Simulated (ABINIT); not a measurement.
# AlP (F-43m): refractive index against wavelength

The refractive index of AlP (F-43m) below the direct gap (3.13 eV on the mesh) is read from one computed spectrum, n = √(Re ε).

The structure is cubic, space group F-43m (No. 216). Conventional cell: a = 5.451 Å, b = 5.451 Å, c = 5.451 Å, α = 90.00°, β = 90.00°, γ = 90.00°. P on site c has 4 Al at 2.36 Å as nearest neighbours. Around Al on site a lie 4 P at 2.36 Å.

Method: ABINIT 10.8.3, LDA, independent particles, k-mesh 10×10×10, Lorentzian half width 0.04 eV.

Launch of the response step: `optic optic.abi`. The run took 33 s, its band step included, on 4 threads of Intel(R) Xeon(R) Processor @ 2.70GHz, on a shared host.

| wavelength (nm) | photon energy E (eV) | n |
| --- | --- | --- |
| 2000 | 0.620 | 3.0505 |
| 1550 | 0.800 | 3.0668 |
| 1310 | 0.946 | ? |
| 1064 | 1.165 | 3.1150 |
| 850 | 1.459 | 3.1703 |
| 700 | 1.771 | 3.2498 |
| 633 | 1.959 | 3.3101 |

In the single-oscillator model n² − 1 = E₀E_d/(E₀² − E²), so 1/(n² − 1) = E₀/E_d − E²/(E₀E_d) is linear in E².

Working, on the rows shown:

| x = E² (eV²) | y = 1/(n² − 1) |
| --- | --- |
| 0.384302 | 0.120401 |
| 0.639837 | 0.118973 |
| 1.35784 | 0.1149 |
| 2.12762 | 0.110487 |
| 3.13716 | 0.104589 |
| 3.83641 | 0.100434 |

Means: x̄ = 1.9139, ȳ = 0.11163. Σ(x − x̄)(y − ȳ) = -0.05497, Σ(x − x̄)² = 9.51. Slope = -0.05497 / 9.51 = -0.00578; intercept = ȳ − slope · x̄ = 0.12269. Turned back into n, the line misses the rows shown by at most 0.0013.

Task: Predict the last column of the withheld row from the fit.

Result: At x = 0.89576 the line gives y = 0.11752, that is 3.0837. The run gave 3.0837, so the interpolation holds to the digits printed.

Refitted with all rows, the slope is -0.005781 and the intercept 0.12269. These give E₀ = √(intercept/−slope) = 4.61 eV and E_d = E₀/intercept = 37.5 eV; E₀ is 1.5 times the direct gap. The electronic limit at long wavelengths, without lattice vibrations, is n = √(1 + 1/intercept) = 3.025. The cell comes from an older database entry, whose edges can be off by a per cent or so. Excitons are left out and so are local fields; LDA gaps are as a rule too small. The values come from a sum over the points of one k-mesh and carry its error, which grows as the direct gap shrinks.
